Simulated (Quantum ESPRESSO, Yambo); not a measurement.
An input for Yambo 5.3.0 (CdSe (F-43m)):

```
HF_and_locXC
gw0
dyson
ppa
em1d
rim_cut
RandQpts= 1000000
RandGvec= 59 RL
EXXRLvcs= 94 Ry
VXCRLvcs= 376 Ry
Chimod= "HARTREE"
% BndsRnXp
 1 | 169 |
%
NGsBlkXp= 10.5 Ry
% LongDrXp
 1 | 1 | 1 |
%
% GbndRnge
 1 | 169 |
%
DysSolver= "n"
ExtendOut
PPAPntXp= 27.21138 eV
% QPkrange
 1 | 1 | 17 | 20 |
%
QpgFull
```

```sh
OMP_NUM_THREADS=1 mpirun -n 4 yambo -F gw7.in -J gw7,gw2_W -C gw7 > gw7.log
```

The stored states that it reads are on a 4×4×4 mesh. It takes space group F-43m (No. 216, cubic). The conventional cell has a = 6.141 Å, b = 6.141 Å, c = 6.141 Å, α = 90.00°, β = 90.00°, γ = 90.00°. Nearest to Cd lie 4 Se at 2.66 Å. Se has 4 Cd at 2.66 Å nearest. Farther neighbours and most contacts between anions are not listed.

Question: Estimate wall time and host memory on 4 MPI ranks of Arm Neoverse N1, shared host.

It took 3.2 min; on shared hardware allow 97 s to 6.5 min. Peak host memory was 2.0 GiB.

The screening grows as filled bands × empty bands × pairs of k points, times the square of the screening basis for the matrix.

[Paths, hosts, dates, memory and timing lines, banners, echoed tables and standing remarks are left out of the program output.]

[Logs are printed without paths, hosts, clocks, repeated set-up lines and the standing remarks that a program may print on its own settings, such as how far it seeks lower states.]

[Runs of the session that timed out or met a known fault of the program may be left out.]

[Hosts, paths, dates, database ids (printed as entryN), source tags and the programs' standing remarks are cut or masked in the printed files.]

[This study's Quantum ESPRESSO runs used version 7.5.]
